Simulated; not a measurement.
**What SrMoO3 (Pm-3m) distorts into**

Aim: this structure of SrMoO3 (Pm-3m) is to be tested for unstable modes, and one is followed downhill.

Calculated with an electronic-structure code; DFT PBEsol, scalar-relativistic, plane waves, PAW; PAW set soft_1.

### 1. Set-up

Symmetry: Pm-3m, No. 221, cubic system. Conventional cell: a = 3.951 Å, b = 3.951 Å, c = 3.951 Å, α = 90.00°, β = 90.00°, γ = 90.00°. Nearest to Sr lie 12 O at 2.79 Å. Nearest to Mo lie 6 O at 1.98 Å. Nearest to O lie 2 Mo at 1.98 Å and 4 Sr at 2.79 Å. Farther neighbours and most contacts between anions are not listed.

### 2. Response at finite wavevector

The cell comes from relaxations at this level that are not shown. Stability and thermal properties need the whole zone. Linear response on a 4×4×4 q mesh gives force constants as far as a supercell of that size would.

Input file input.yaml:

```yaml
crystal:
  lattice:
    - [3.9505404181, 0.0, 0.0]
    - [0.0, 3.9505404181, 0.0]
    - [0.0, 0.0, 3.9505404181]
  atoms:
    - { symbol: Sr, position: [0.5, 0.5, 0.5] }
    - { symbol: Mo, position: [0.0, 0.0, 0.0] }
    - { symbol: O, position: [0.5, 0.0, 0.0] }
    - { symbol: O, position: [0.0, 0.5, 0.0] }
    - { symbol: O, position: [0.0, 0.0, 0.5] }
kpoints:
  mp_grid: { grid: [12, 12, 12] }
hamiltonian:
  xc: pbesol
  pseudopotentials: { kind: paw, paw: { folder: soft_1 }, xc_functional: pbe }
scf:
  occupations: { method: methfessel_paxton, width: 0.2 }
output:
  eigenvalues: true
phonons:
  method: dfpt
  qmesh: [4, 4, 4]
  temperatures: { t_max: 1000, t_step: 50 }
  qpath:
    path:
      - [[0.0, 0.0, 0.0], [0.0, 0.5, 0.0], [0.5, 0.5, 0.0], [0.0, 0.0, 0.0], [0.5, 0.5, 0.5], [0.0, 0.5, 0.0]]
      - [[0.5, 0.5, 0.5], [0.5, 0.5, 0.0]]
    npoints: 10
```

Command:

```bash
$ dft run input.yaml --threads 4 --pin off --max-ram 10240MiB --backend cpu --events-out ev --progress --plain --runs-dir out
```

Numbers of over 12 decimals in the logs are rounded to 6 here.

The log of the run:

```text
Engine: dft, aarch64-unknown-linux-gnu
Pseudopotentials: kind: paw
Pseudopotential: Sr, paw, valence charge 10, recommended cutoff 420 eV (normal), soft_1/Sr.paw
Pseudopotential: Mo, paw, valence charge 14, recommended cutoff 420 eV (normal), soft_1/Mo.paw
Pseudopotential: O, paw, valence charge 6, recommended cutoff 420 eV (normal), soft_1/O.paw
Functional definition: PBEsol
  exchange = pbesol_x
  correlation = pbesol_c
Crystal: 5 atoms, lattice volume = 61.655 Å³
Basis set: ecut = 420 eV, 1213 PW (Γ), exchange–correlation on 54×54×54 points (8 copies of the dense FFT grid, shifted against one another)
Bands: 26, of which v1, the nominal top of the filled ones, is band 21 counted from 1 (20 counted from 0)
Symmetry: 48 space group operations
k-points: 84 of 1728
Non-local potential: Sr, projectors of the file, l = 0: 3, l = 1: 2, l = 2: 2
Non-local potential: Mo, projectors of the file, l = 0: 3, l = 1: 2, l = 2: 2, l = 3: 1
Non-local potential: O, projectors of the file, l = 0: 2, l = 1: 2, l = 2: 1
PAW form: soft (Blöchl's): semilocal exchange-correlation on the pseudo side does not see the compensation charge
PAW frozen core: Sr, regenerated for the run's functional, and the local potential with it (the file was generated under x = pbe(κ = 0.804, μ = 0.219515), c = pbe(β = 0.066725))
PAW frozen core: Mo, regenerated for the run's functional, and the local potential with it (the file was generated under x = pbe(κ = 0.804, μ = 0.219515), c = pbe(β = 0.066725))
PAW frozen core: O, regenerated for the run's functional, and the local potential with it (the file was generated under x = pbe(κ = 0.804, μ = 0.219515), c = pbe(β = 0.066725))
PAW one-centre angular grid: Sr, 110 points (default); XC on 64 Gauss nodes
PAW one-centre angular grid: Mo, 590 points (default); XC on 64 Gauss nodes
PAW one-centre angular grid: O, 110 points (default); XC on 64 Gauss nodes
Initial density: superposition of atomic densities (chi_scale 0.1, normalization cell, long waves kept (reshape's long-wave potential 0.00 eV rms))
Initial wavefunctions: pseudopotential atomic-orbital guess
Functional: x = pbesol(κ = 0.804, μ = 0.123457), c = pbesol(β = 0.046)
SCF iter   1: F=—  HF=-10079.041790 eV  |F-HF|=—  |Δ(HF+E_count)|=         —  Δρ=8.39e-2  dr2=8.18e0  ethr=3.10e-3  ⟨swp⟩=7.2  Hψ=25777  notcnv=0
automatic band count: the SCF goes on with 31 bands, as 26 were too few: the levels above may hold too much charge
preconditioner: auto → Kerker (q_TF=auto, 2.559 Å⁻¹)  [metal: Δε(μ)=0.018 eV  Ē_g=14.827 eV  σ=0.200 eV  W_gap=0.07  n_scr=18 (ndim 8)  ℏωp=26.8 eV  f_vac=0.000  D(μ)=1.97/eV (n_scr^D=18)]
SCF iter   2: F=—  HF=-10077.519985 eV  |F-HF|=—  |Δ(HF+E_count)|=    1.52e0  S|Δr|=    0.00e0  Δρ=3.94e-2  dr2=1.40e0  ethr=3.10e-3  ⟨swp⟩=2.3  Hψ=5570  notcnv=0  defer=177
SCF iter   3: F=—  HF=-10077.162656 eV  |F-HF|=—  |Δ(HF+E_count)|=   3.57e-1  S|Δr|=    0.00e0  Δρ=1.40e-2  dr2=2.06e-1  ethr=3.10e-3  ⟨swp⟩=2.2  Hψ=3988  notcnv=0  defer=212
SCF iter   4: F=—  HF=-10077.096922 eV  |F-HF|=—  |Δ(HF+E_count)|=   6.57e-2  S|Δr|=    0.00e0  Δρ=4.49e-3  dr2=1.47e-2  ethr=4.91e-4  ⟨swp⟩=2.2  Hψ=4492  notcnv=0  defer=230
SCF iter   5: F=—  HF=-10077.093778 eV  |F-HF|=—  |Δ(HF+E_count)|=   3.14e-3  S|Δr|=    0.00e0  Δρ=1.03e-3  dr2=6.75e-4  ethr=3.51e-5  ⟨swp⟩=2.2  Hψ=3714  notcnv=0  defer=230
SCF iter   6: F=—  HF=-10077.093786 eV  |F-HF|=—  |Δ(HF+E_count)|=   8.21e-6  S|Δr|=    0.00e0  Δρ=2.30e-4  dr2=4.66e-5  ethr=1.61e-6  ⟨swp⟩=2.3  Hψ=3508  notcnv=0  defer=230
SCF iter   7: F=—  HF=-10077.093791 eV  |F-HF|=—  |Δ(HF+E_count)|=   4.35e-6  S|Δr|=    0.00e0  Δρ=4.43e-5  dr2=9.55e-7  ethr=1.11e-7  ⟨swp⟩=2.0  Hψ=3722  notcnv=0  defer=229
SCF iter   8: F=—  HF=-10077.093791 eV  |F-HF|=—  |Δ(HF+E_count)|=   5.77e-7  S|Δr|=    0.00e0  Δρ=1.32e-5  dr2=1.86e-7  ethr=2.27e-9  ⟨swp⟩=2.4  Hψ=4027  notcnv=0  defer=229
SCF iter   9: F=—  HF=-10077.093791 eV  |F-HF|=—  |Δ(HF+E_count)|=   1.01e-7  S|Δr|=    0.00e0  Δρ=3.59e-6  dr2=1.60e-8  ethr=4.42e-10  ⟨swp⟩=2.1  Hψ=3375  notcnv=0  defer=229
SCF iter  10: F=—  HF=-10077.093791 eV  |F-HF|=—  |Δ(HF+E_count)|=  7.79e-10  S|Δr|=    0.00e0  Δρ=7.00e-7  dr2=2.07e-10  ethr=3.81e-11  ⟨swp⟩=2.2  Hψ=3430  notcnv=0  defer=229
[...]
SCF 1 converged in 11 iterations: F = -10077.093791 eV  dr2 = 7.22e-12
  greatest PAW one-centre occupation: 0.999 electrons in one spin orbital (limit 2), on the Mo atom at site 1 (counted from 0), in its partial waves of l = 0
Initial density: read from a saved state, or passed on in memory by an earlier SCF of this step, an earlier step, the calling program or the single point that the run made first
iter 1 solved again at ethr=2.38e-6 eV; its pass at ethr=3.10e-3 eV (dr2=9.99e-4 eV) is discarded
SCF iter   1: F=—  HF=-10077.093792 eV  |F-HF|=—  |Δ(HF+E_count)|=         —  Δρ=3.07e-6  dr2=7.20e-9  ethr=2.38e-6  ⟨swp⟩=3.4  Hψ=16791  notcnv=0
eigensolver tolerance schedule: the retry pair's looser diagonalisation over-reported the residual by 138867.73 of it (diagonalisation noise at an unbounded share of the residual, at the tolerance the schedule requests for it); recorded, not acted on — ethr = c·dr2/N_el stays at c = 1.0e-1
preconditioner: auto → Kerker (q_TF=auto, 2.559 Å⁻¹)  [metal: Δε(μ)=0.040 eV  Ē_g=13.119 eV  σ=0.200 eV  W_gap=0.17  n_scr=18 (ndim 8)  ℏωp=26.8 eV  f_vac=0.001  D(μ)=1.93/eV (n_scr^D=18)]
SCF iter   2: F=—  HF=-10077.093791 eV  |F-HF|=—  |Δ(HF+E_count)|=   5.66e-7  S|Δr|=    0.00e0  Δρ=2.44e-6  dr2=3.20e-9  ethr=1.71e-11  ⟨swp⟩=4.9  Hψ=7406  notcnv=0
SCF iter   3: F=—  HF=-10077.093791 eV  |F-HF|=—  |Δ(HF+E_count)|=  6.02e-10  S|Δr|=    0.00e0  Δρ=1.06e-6  dr2=6.43e-10  ethr=7.61e-12  ⟨swp⟩=2.6  Hψ=3186  notcnv=0
SCF iter   4: F=—  HF=-10077.093791 eV  |F-HF|=—  |Δ(HF+E_count)|=  1.35e-10  S|Δr|=    0.00e0  Δρ=5.46e-7  dr2=1.89e-10  ethr=1.53e-12  ⟨swp⟩=1.7  Hψ=2298  notcnv=0
SCF iter   5: F=—  HF=-10077.093791 eV  |F-HF|=—  |Δ(HF+E_count)|=  3.09e-11  S|Δr|=    0.00e0  Δρ=3.20e-7  dr2=7.72e-11  ethr=1.00e-12  ⟨swp⟩=1.0  Hψ=2184  notcnv=0
SCF iter   6: F=—  HF=-10077.093791 eV  |F-HF|=—  |Δ(HF+E_count)|=  7.28e-12  S|Δr|=    0.00e0  Δρ=2.47e-7  dr2=4.61e-11  ethr=1.00e-12  ⟨swp⟩=1.0  Hψ=2184  notcnv=0
SCF iter   7: F=—  HF=-10077.093791 eV  |F-HF|=—  |Δ(HF+E_count)|=  7.28e-12  S|Δr|=    0.00e0  Δρ=1.62e-7  dr2=1.92e-11  ethr=1.00e-12  ⟨swp⟩=1.0  Hψ=2184  notcnv=0
SCF iter   8: F=—  HF=-10077.093791 eV  |F-HF|=—  |Δ(HF+E_count)|=    0.00e0  S|Δr|=    0.00e0  Δρ=1.19e-7  dr2=1.07e-11  ethr=1.00e-12  ⟨swp⟩=2.1  Hψ=3484  notcnv=0
[...]
NSCF: frozen V_eff on 343 k-points
DFPT response loops at q = (0, 0, 0) (fractional): preconditioner auto → Kerker (q_TF=auto, 2.559 Å⁻¹) (partly filled bands, converged f_vac=0.001); β = 1.00, the filter's whole step (`scf.mixing.beta` (0.50) is not read by the response loops under this deck's `scf.mixing.preconditioner`; to damp them name `kerker` or `kerker_dos`, under which they read `scf.mixing.beta`, and type it under 1.00, their step now; both keys bind the ground state too); Broyden in place of MSR1
NSCF: frozen V_eff on 1176 k-points
DFPT response loops at q = (0, 0, 0.25) (fractional): mixed as the last ones told, above
NSCF: frozen V_eff on 686 k-points
DFPT response loops at q = (0, 0, -0.5) (fractional): mixed as the last ones told, above
NSCF: frozen V_eff on 2016 k-points
DFPT response loops at q = (0, 0.25, 0.25) (fractional): mixed as the last ones told, above
NSCF: frozen V_eff on 1176 k-points
DFPT response loops at q = (0, 0.25, -0.5) (fractional): mixed as the last ones told, above
NSCF: frozen V_eff on 686 k-points
DFPT response loops at q = (0, -0.5, -0.5) (fractional): mixed as the last ones told, above
NSCF: frozen V_eff on 3456 k-points
DFPT response loops at q = (0.25, 0.25, 0.25) (fractional): mixed as the last ones told, above
NSCF: frozen V_eff on 2016 k-points
DFPT response loops at q = (0.25, 0.25, -0.5) (fractional): mixed as the last ones told, above
NSCF: frozen V_eff on 1176 k-points
DFPT response loops at q = (0.25, -0.5, -0.5) (fractional): mixed as the last ones told, above
NSCF: frozen V_eff on 686 k-points
DFPT response loops at q = (-0.5, -0.5, -0.5) (fractional): mixed as the last ones told, above
SCF converged after 11 iterations
Stability not checked: this state was not tested for a lower state beside it, because cold or Methfessel-Paxton smearing, or corrected tetrahedra, fill the levels in a way that the test cannot read (fill_not_monotonic; see scf.lower_state_search)
Free energy (F): -10077.093791 eV
Harris-Foulkes:  -10077.093791 eV  (|F-HF|=3.64e-12)
Internal energy: -10077.092911 eV  (E = F + TS)
E sigma→0 (E₀):  -10077.093571 eV
Entropy (-TS):   -0.000881 eV (-0.176 meV/atom)
Fermi energy:    14.114822 eV
Step filling:    the computed levels leave a gap of 0.0015 eV = 0.0 smearing widths at the electron count; against every level under it full and every level over it empty, smearing changes F+E_penalty+E_count by -1.363 meV and its σ→0 estimate by -1.142 meV
--- Per-component energies (eV) ---
  E_band       = -164.553550
  E_kinetic    = 1162.323110
  E_local      = -2625.707563  (includes V_loc(G=0)·N_el)
  E_nonlocal   = 540.979456
  E_hartree    = 869.386818
  E_xc         = -562.481598
  E_vxc        = -648.753066  (∫ρ·V_xc dr)
  E_paw        = -6264.134291  (= ΣΔE_a)
  E_vpaw       = -332.171374  (= ΣTr[D̂ρ^β])
  E_aug_tail   = 0.002284  (compensation charges beyond the density's cutoff)
  E_ewald      = -3197.910638
  E_core_change = 0.449512  (= ΣΔE_core)
  E_smearing   = -0.000881  (= −TS)
  E_closure    = 0.000000  (closes the sum)
  Σ components = -10077.093791   (vs F -10077.093791, Δ=0.00e0)
--- Band table (eV; the first three rows and the last of 84) ---
  k-point 0: bands = [... 17 lower, 10.0971, 10.0971, 10.0971, 12.0138, 12.0138, 12.0138, 15.9209, 15.9209, ... 6 higher]
  k-point 1: bands = [... 17 lower, 9.8303, 10.0428, 10.0428, 12.0270, 12.2597, 12.2597, 15.9241, 16.1590, ... 6 higher]
  k-point 2: bands = [... 17 lower, 9.2739, 9.9603, 9.9603, 12.0635, 12.8329, 12.8329, 15.9279, 16.4692, ... 6 higher]
  k-point 83: bands = [... 17 lower, 10.5920, 10.5920, 10.5920, 15.8986, 15.8986, 15.8986, 17.4618, 17.4618, ... 6 higher]
--- Phonons (Γ-DFPT): 4 representative perturbations + reference (Σ response iterations 12) ---
  ASR residual: 2.817e-4 → 0.000e0 eV/Å²; symmetrization residual: 5.346e-6 eV/Å²
  ASR residual per site (eV/Å²): 2.15e-4 2.78e-4 2.82e-4 2.82e-4 2.82e-4
  Γ frequencies (cm⁻¹): 0.00 0.00 0.00 104.79 104.79 104.79 315.62 315.62 315.62 383.92 383.92 383.92 643.91 643.91 643.91
--- Phonons (arbitrary-q DFPT): 10 irreducible q on the 4×4×4 mesh ---
  q = [0.0000, 0.0000, 0.0000] (star 1, of the zone-centre solve; hermiticity 3.87e-7, symmetrization 1.89e-13): -0.00 -0.00 -0.00 104.79 104.79 104.79 315.62 315.62 315.62 383.92 383.92 383.92 643.91 643.91 643.91
  q = [0.0000, 0.0000, 0.2500] (star 6, 9 solved perturbations in 4536 linear systems a pass and spin channel, the states on 588 of 1728 k-point pairs; hermiticity 3.73e-7, symmetrization 5.43e-14): 62.47 62.47 108.15 108.15 109.19 176.32 308.94 308.94 328.40 371.83 371.83 430.00 638.23 638.23 687.04
  q = [0.0000, 0.0000, -0.5000] (star 3, 9 solved perturbations in 2646 linear systems a pass and spin channel, the states on 343 of 1728 k-point pairs; hermiticity 2.87e-7, symmetrization 7.20e-14): 81.69 81.69 120.83 120.83 134.17 228.49 286.95 286.95 338.26 359.48 359.48 455.99 630.23 630.23 678.45
  q = [0.0000, 0.2500, 0.2500] (star 12, 9 solved perturbations in 7686 linear systems a pass and spin channel, the states on 1008 of 1728 k-point pairs; hermiticity 2.86e-7, symmetrization 1.13e-14): 75.71 82.90 108.40 122.80 164.26 201.07 265.54 308.35 354.44 355.22 390.87 432.70 632.03 683.65 686.66
  q = [0.0000, 0.2500, -0.5000] (star 12, 15 solved perturbations on 588 of 1728 k-point pairs; hermiticity 3.32e-7, symmetrization 6.68e-15): 80.17 90.08 110.86 145.53 169.63 202.50 247.65 292.18 338.40 371.03 382.64 444.46 623.22 677.93 687.28
  q = [0.0000, -0.5000, -0.5000] (star 3, 9 solved perturbations in 2646 linear systems a pass and spin channel, the states on 343 of 1728 k-point pairs; hermiticity 4.54e-7, symmetrization 5.65e-14): 31.48 78.78 96.05 96.05 174.28 232.63 232.63 299.19 299.19 391.99 391.99 416.49 613.42 689.12 701.41
  q = [0.2500, 0.2500, 0.2500] (star 8, 4 solved perturbations in 4536 linear systems a pass and spin channel, the states on 1728 of 1728 k-point pairs; hermiticity 2.17e-7, symmetrization 1.21e-13): 91.49 91.49 99.97 164.34 164.34 231.51 232.45 311.43 311.43 388.58 388.58 431.10 681.38 683.61 683.61
  q = [0.2500, 0.2500, -0.5000] (star 12, 9 solved perturbations in 7686 linear systems a pass and spin channel, the states on 1008 of 1728 k-point pairs; hermiticity 2.29e-7, symmetrization 7.89e-14): 89.13 97.65 108.01 164.51 171.26 173.51 237.08 285.57 306.61 389.58 396.87 436.17 677.21 680.43 688.19
  q = [0.2500, -0.5000, -0.5000] (star 6, 9 solved perturbations in 4536 linear systems a pass and spin channel, the states on 588 of 1728 k-point pairs; hermiticity 4.30e-7, symmetrization 5.19e-14): -10.66 96.07 103.72 103.72 163.99 163.99 240.37 277.04 277.04 407.93 407.93 410.25 678.33 691.66 704.33
  q = [-0.5000, -0.5000, -0.5000] (star 1, 4 solved perturbations in 931 linear systems a pass and spin channel, the states on 343 of 1728 k-point pairs; hermiticity 5.97e-9, symmetrization 3.22e-13): -21.16 -21.16 -21.16 110.55 110.55 110.55 254.29 254.29 254.29 405.35 405.35 405.35 709.79 709.79 714.19
  sum rule: each row above includes the acoustic sum rule's correction from the zone centre's row sums; it moved no ω² by more than (2.19 cm⁻¹)²
  mesh force constants: q→R imaginary residual 9.23e-19; ASR residual 2.817e-4 → 0.000e0 eV/Å²; symmetrization residual 2.487e-14 eV/Å²
  interpolated dispersion: 62 rows × 15 modes
  density of states and harmonic sums: on the 16×16×16 q-mesh, interpolated from the force constants of a 4×4×4 supercell (no non-analytic term)
  largest difference from the sums on the solved wave vectors: F 3.72e-2 eV, S 5.28e-5 and C_V 1.55e-5 eV/K
  zero-point energy: 0.300138 eV/cell   skipped modes (ω ≤ 0): 10, of them read as no rigid motion or as one in doubt: 7 (6.592e-3 modes/cell left out, lowest -21.20 cm⁻¹)   left out of the sums: 4.88e-4 of the cell's modes: C_V's classical limit lies that fraction below 3 k_B per atom; for a crystal, a wire or a layer, F and S can be off by more, and a phonons.interpolated_qmesh denser along its periods is the remedy for the sampling
```

Wall time 30 min (4 threads of Arm Neoverse V2, shared host); peak memory 5.9 GiB.

Numbers from this step:

| Property | Result |
| --- | --- |
| volume per atom | 12.33 Å³ |
| gap on the k-mesh | 0 eV |
| sum-rule residual before enforcement | 2.82e-4 eV/Å² |
| lowest frequency on the path | -21.19 cm⁻¹ |
| point group | m-3m |
| highest frequency on the path or at a solved wavevector | 714.2 cm⁻¹ |
| highest optical mode at the zone centre (no LO-TO term) | 643.9 cm⁻¹ |
| lowest optical zone-centre mode | 104.8 cm⁻¹ |
| lowest mode on the q mesh (acoustic modes at Γ apart) | -21.16 cm⁻¹ |

Frequencies (cm⁻¹) solved at each irreducible wavevector; negative means imaginary. Frequencies by wavevector, by row:

| q in reciprocal lattice units | star | mode 1 | mode 2 | mode 3 | mode 4 | mode 13 | mode 14 | mode 15 |
| --- | --- | --- | --- | --- | --- | --- | --- | --- |
| 0 0 0 | 1 | 0 | 0 | 0 | 104.8 | 643.9 | 643.9 | 643.9 |
| 0 0 0.25 | 6 | 62.5 | 62.5 | 108.2 | 108.2 | 638.2 | 638.2 | 687 |
| 0 0 -0.5 | 3 | 81.7 | 81.7 | 120.8 | 120.8 | 630.2 | 630.2 | 678.5 |
| 0 0.25 0.25 | 12 | 75.7 | 82.9 | 108.4 | 122.8 | 632 | 683.6 | 686.7 |
| 0 0.25 -0.5 | 12 | 80.2 | 90.1 | 110.9 | 145.5 | 623.2 | 677.9 | 687.3 |
| 0 -0.5 -0.5 | 3 | 31.5 | 78.8 | 96 | 96 | 613.4 | 689.1 | 701.4 |
| 0.25 0.25 0.25 | 8 | 91.5 | 91.5 | 100 | 164.3 | 681.4 | 683.6 | 683.6 |
| 0.25 0.25 -0.5 | 12 | 89.1 | 97.7 | 108 | 164.5 | 677.2 | 680.4 | 688.2 |
| 0.25 -0.5 -0.5 | 6 | -10.7 | 96.1 | 103.7 | 103.7 | 678.3 | 691.7 | 704.3 |
| -0.5 -0.5 -0.5 | 1 | -21.2 | -21.2 | -21.2 | 110.5 | 709.8 | 709.8 | 714.2 |

Interpolated from a 4×4×4 q mesh. Phonon branches along the path, in cm⁻¹:

| point | branch 1 | branch 2 | branch 3 | branch 4 | branch 12 | branch 13 | branch 14 | branch 15 |
| --- | --- | --- | --- | --- | --- | --- | --- | --- |
| Γ | 0 | 0 | 0 | 105 | 384 | 644 | 644 | 644 |
| halfway | 62 | 62 | 108 | 108 | 430 | 638 | 638 | 687 |
| X | 82 | 82 | 121 | 121 | 456 | 630 | 630 | 678 |
| halfway | 80 | 90 | 111 | 146 | 444 | 623 | 678 | 687 |
| M | 32 | 79 | 96 | 96 | 416 | 613 | 689 | 701 |
| halfway | 76 | 83 | 108 | 123 | 433 | 632 | 684 | 687 |
| Γ | 0 | 0 | 0 | 105 | 384 | 644 | 644 | 644 |
| halfway | 92 | 92 | 100 | 164 | 431 | 681 | 684 | 684 |
| R | -21 | -21 | -21 | 110 | 405 | 710 | 710 | 714 |
| halfway | 89 | 98 | 108 | 164 | 436 | 677 | 680 | 688 |
| X | 82 | 82 | 121 | 121 | 456 | 630 | 630 | 678 |
| jump to R | -21 | -21 | -21 | 110 | 405 | 710 | 710 | 714 |
| halfway | -11 | 96 | 104 | 104 | 410 | 678 | 692 | 704 |
| M | 32 | 79 | 96 | 96 | 416 | 613 | 689 | 701 |

Symmetry leaves 10 wavevectors to solve. The lowest mode among them, the acoustic zeros apart, lies at q = (-0.5, -0.5, -0.5) and is imaginary, 21.2i cm⁻¹, so the energy falls along it.

(Continued in part 2 of 2.)

[Logs are printed without paths, hosts, clocks, repeated set-up lines and the standing remarks that a program may print on its own settings, such as how far it seeks lower states.]

[Hosts, paths, dates, database ids (printed as entryN), source tags and the programs' standing remarks are cut or masked in the printed files.]
